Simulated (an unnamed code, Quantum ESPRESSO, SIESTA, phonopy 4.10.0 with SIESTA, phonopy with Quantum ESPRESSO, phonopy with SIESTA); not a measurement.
# AgI (Fm-3m): converging finite-displacement phonons, part 3 of 3

Wanted: convergence of finite-displacement phonons of AgI (Fm-3m).

Quantum ESPRESSO 7.5; DFT LDA, plane waves, GBRV ultrasoft pseudopotentials (first level; the others are named where they enter).

So far, highest optical zone-centre mode (no LO-TO term) (cm⁻¹): step 5 (force constants by phonopy, Quantum ESPRESSO LDA (own cell)) 75.5; step 7 (force constants by phonopy, basis TZP) 88.1; step 10 (force constants by phonopy, basis SZ) 126; step 13 (force constants by phonopy, basis SZP) 90.8; step 16 (from forces to phonons, basis DZ) 125.

### Step 18. Forces on displaced atoms, basis DZP

Strictly confined atomic orbitals (DZP) keep the basis small; forces then carry an error of the basis and a ripple from the real-space grid.

This step: DFT LDA, numerical atomic orbitals (DZP), PseudoDojo norm-conserving pseudopotentials converted to PSML (SIESTA 5.4.2).

File forces.py:

```python
import os
import numpy as np
from ase.io import read, write
from ase.units import Rydberg
from ase.calculators.siesta import Siesta
from ase.calculators.siesta.parameters import Species
from glob import glob

def calculator(label):
    return Siesta(label='siesta', directory=label, command='mpirun -n 2 siesta < PREFIX.fdf > PREFIX.out', xc='PW92', basis_set='DZP',
                  energy_shift=0.005 * Rydberg, mesh_cutoff=800 * Rydberg, spin='non-polarized', pseudo_path=os.path.abspath('pseudo'), symlink_pseudos=True,
                  species=[Species(symbol=e, basis_set='DZP', pseudopotential=e + '.psml') for e in ['Ag', 'I']],
                  fdf_arguments={'kgrid.MonkhorstPack': ['10 0 0 0.0', '0 10 0 0.0', '0 0 10 0.0'], 'SCF.DM.Tolerance': 1e-6, 'MaxSCFIterations': 200, 'SCF.MustConverge': True,
                                 'ElectronicTemperature': '0.01 eV', 'SCF.Mixer.Weight': 0.2, 'SCF.Mixer.History': 8, 'Diag.ParallelOverK': True,
                                 'Grid.CellSampling': ['0.5 0.5 0.0', '0.5 0.0 0.5', '0.0 0.5 0.5']})

forces = []
for name in sorted(glob('POSCAR-*')):
    atoms = read(name, format='vasp')
    atoms.calc = calculator(name.replace('POSCAR', 'disp'))
    forces.append(atoms.get_forces())
    print(name, 'energy', round(atoms.get_potential_energy(), 6), 'eV  largest force', round(float(abs(forces[-1]).max()), 5), 'eV/A', flush=True)
np.save('forces.npy', np.array(forces))
```

File POSCAR:

```
Ag I 
 1.0000000000000000
    -2.9487118999999993    0.0000000000000000    2.9487118999999993
     0.0000000000000000    2.9487118999999988    2.9487118999999993
    -2.9487118999999993    2.9487118999999993    0.0000000000000000
 Ag  I  
   1   1
Direct
 -0.0000000000000000  0.0000000000000000  0.0000000000000000
  0.4999999999999999  0.5000000000000001  0.5000000000000001
```

File displace.py:

```python
import phonopy
from phonopy.interface.calculator import read_crystal_structure, write_supercells_with_displacements

cell, info = read_crystal_structure('POSCAR', interface_mode='vasp')
ph = phonopy.Phonopy(cell, supercell_matrix=[1, 1, 1], primitive_matrix='P')
ph.generate_displacements(distance=0.02)
write_supercells_with_displacements('vasp', ph.supercell, ph.supercells_with_displacements)
ph.save('phonopy_disp.yaml')
print(len(ph.supercells_with_displacements), 'displaced supercells of', len(ph.supercell), 'atoms')
```

Launch:

```console
$ python displace.py
$ python forces.py
```

What it wrote:

```text
POSCAR-001 energy -4570.793514 eV  largest force 0.02127 eV/A
POSCAR-002 energy -4570.793506 eV  largest force 0.02124 eV/A
```

The largest force component is 0.021 eV/Å.

### Step 19. From forces to phonons, basis DZP

File phonons.py:

```python
import numpy as np
import phonopy

ph = phonopy.load('phonopy_disp.yaml', produce_fc=False, is_nac=False)
f = np.load('forces.npy')
ph.forces = f - f.mean(axis=1, keepdims=True)
ph.produce_force_constants()
ph.symmetrize_force_constants()
ph.run_qpoints([[0, 0, 0]])
print('THz', np.round(ph.qpoints.frequencies[0], 3))
ph.set_irreps([0, 0, 0], degeneracy_tolerance=0.05)
ph.show_irreps()
```

Launch:

```console
$ python phonons.py
```

What it wrote:

```text
THz [-0.     0.     0.     2.505  2.505  2.505]

-------------------------------
  Irreducible representations
-------------------------------
q-point: [0. 0. 0.]
Point group: m-3m
Point group at q-point: m-3m

Original rotation matrices:

     1         2         3         4         5         6
 --------  --------  --------  --------  --------  --------
  1  0  0  -1  0  0   1  1  1  -1 -1 -1   0  1  0   0 -1  0
  0  1  0   0 -1  0   0  0 -1   0  0  1   1  0  0  -1  0  0
  0  0  1   0  0 -1  -1  0  0   1  0  0  -1 -1 -1   1  1  1

     7         8         9        10        11        12
 --------  --------  --------  --------  --------  --------
[...]
13        14        15        16        17        18
 --------  --------  --------  --------  --------  --------
[...]
37        38        39        40        41        42
[...]
43        44        45        46        47        48
[...]
Transformation matrix:

-0.500  0.000 -0.500
 0.000  0.500  0.500
 0.500  0.500  0.000

[...]
C4        S4       C4^2       sgh       C2        sgd
[...]
C4^2       sgh       C2        sgd       C3        S6
[...]
C2        sgd       C3        S6        C4        S4
[...]
C3        S6        C2        sgd       C3        S6
[...]
C4        S4        C3        S6        C4        S4
[...]
C3        S6        C2        sgd       C3        S6
 --------  --------  --------  --------  --------  --------
[...]
C2        sgd       C3        S6        C4        S4
 --------  --------  --------  --------  --------  --------
[...]
0  0 -1   0  0  1   0  0 -1   0  0  1   0  0 -1   0  0  1
  0 -1  0   0  1  0  -1  0  0   1  0  0   0  1  0   0 -1  0

Character table:

  1 (  -0.000): T1u
    ( 3,   0.0) ( 3, 180.0) ( 1,   0.0) ( 1, 180.0) ( 1, 180.0) ( 1,   0.0)
    ( 1,   0.0) ( 1, 180.0) ( 1, 180.0) ( 1,   0.0) ( 1, 180.0) ( 1,   0.0)
    ( 1, 180.0) ( 1,   0.0) ( 1, 180.0) ( 1,   0.0) ( 0,   0.0) ( 0,   0.0)
[...]
4 (   2.505): T1u
[...]
( 0,   0.0) ( 0,   0.0) ( 1, 180.0) ( 1,   0.0) ( 0,   0.0) ( 0,   0.0)
    ( 1, 180.0) ( 1,   0.0) ( 0,   0.0) ( 0,   0.0) ( 1,   0.0) ( 1, 180.0)
```

The highest optical mode goes from 76 cm⁻¹ in the first run to 84 cm⁻¹ in the same cell.

### Step 20. The two compared: Quantum ESPRESSO LDA GBRV ultrasoft 40 (own cell) and SIESTA LDA DZP

Worked out from the results:

```
root-mean-square difference : 8.05 cm⁻¹
largest difference          : 8.05 cm⁻¹
```

Optical modes, paired by symmetry label. Frequencies side by side, by row:

| q (reciprocal lattice) | mode | Quantum ESPRESSO LDA GBRV ultrasoft 40 (own cell) (cm⁻¹) | SIESTA LDA DZP (cm⁻¹) |
| --- | --- | --- | --- |
| 0 0 0 | 4 | 75.51 | 83.56 |
| 0 0 0 | 5 | 75.51 | 83.56 |
| 0 0 0 | 6 | 75.51 | 83.56 |

The largest difference on the solved modes is 8.1 cm⁻¹, 11 % of the first level's highest frequency, on a mode that goes from 76 to 84 cm⁻¹.

### Step 21. All levels side by side

Results are set side by side.

Optical modes at the zone centre, no LO-TO term. Levels:

```csv
level,volume (Å³/atom),highest (cm⁻¹),median (cm⁻¹),lowest optical (cm⁻¹),imaginary modes
Quantum ESPRESSO LDA GBRV ultrasoft 40 (own cell),25.64,75.5,75.5,75.5,0
SIESTA LDA TZP,25.64,88.1,88.1,88.1,0
SIESTA LDA SZ,25.64,126.1,126.1,126.1,0
SIESTA LDA SZP,25.64,90.8,90.8,90.8,0
SIESTA LDA DZ,25.64,125,125,125,0
SIESTA LDA DZP,25.64,83.6,83.6,83.6,0
```

The highest mode spans 75.5 to 126.1 cm⁻¹ over the rows.

### Step 22. Outcome

| Quantity | Value |
| --- | --- |
| space group after relaxation | Fm-3m |
| highest and lowest optical mode, Quantum ESPRESSO LDA GBRV ultrasoft 40 (own cell) | 76 and 76 cm⁻¹ |
| highest and lowest optical mode, SIESTA LDA TZP | 88 and 88 cm⁻¹ |
| highest and lowest optical mode, SIESTA LDA SZ | 126 and 126 cm⁻¹ |
| highest and lowest optical mode, SIESTA LDA SZP | 91 and 91 cm⁻¹ |
| highest and lowest optical mode, SIESTA LDA DZ | 125 and 125 cm⁻¹ |
| highest and lowest optical mode, SIESTA LDA DZP | 84 and 84 cm⁻¹ |
| highest optical zone-centre mode (no LO-TO term) (first level) | 75.5 cm⁻¹ |

In words: No other member holds the modes within 1 cm⁻¹ of SIESTA LDA TZP; the nearest moves one by 2.7 cm⁻¹, so the series doesn't show convergence. Against the plane-wave reference SIESTA LDA TZP misses by 17 % of its highest frequency (root mean square), an offset that the series doesn't resolve (program, basis, potentials); SIESTA LDA DZP comes nearer, at 11 %. With Quantum ESPRESSO LDA the optical modes of AgI at the zone centre lie at 76 cm⁻¹, so it is stable at Γ. Without the LO-TO term the highest polar mode is the transverse one. No row of the table has an imaginary mode at the zone centre; other wavevectors were not solved. All members share one cell. These are harmonic frequencies at zero temperature: anharmonic shifts and linewidths and thermal expansion are left out. Spin-orbit coupling is left out, which can matter for the heavy elements here. The unnamed code's run uses PAW files made for PBE under another functional. The structure comes from a database and need not be the phase that is stable at ambient conditions.

[Host names and launcher messages were left out of these logs when they were recorded.]

[Logs are printed without paths, hosts, clocks, repeated set-up lines and the standing remarks that a program may print on its own settings, such as how far it seeks lower states.]

[Hosts, paths, dates, database ids (printed as entryN), source tags and the programs' standing remarks are cut or masked in the printed files.]
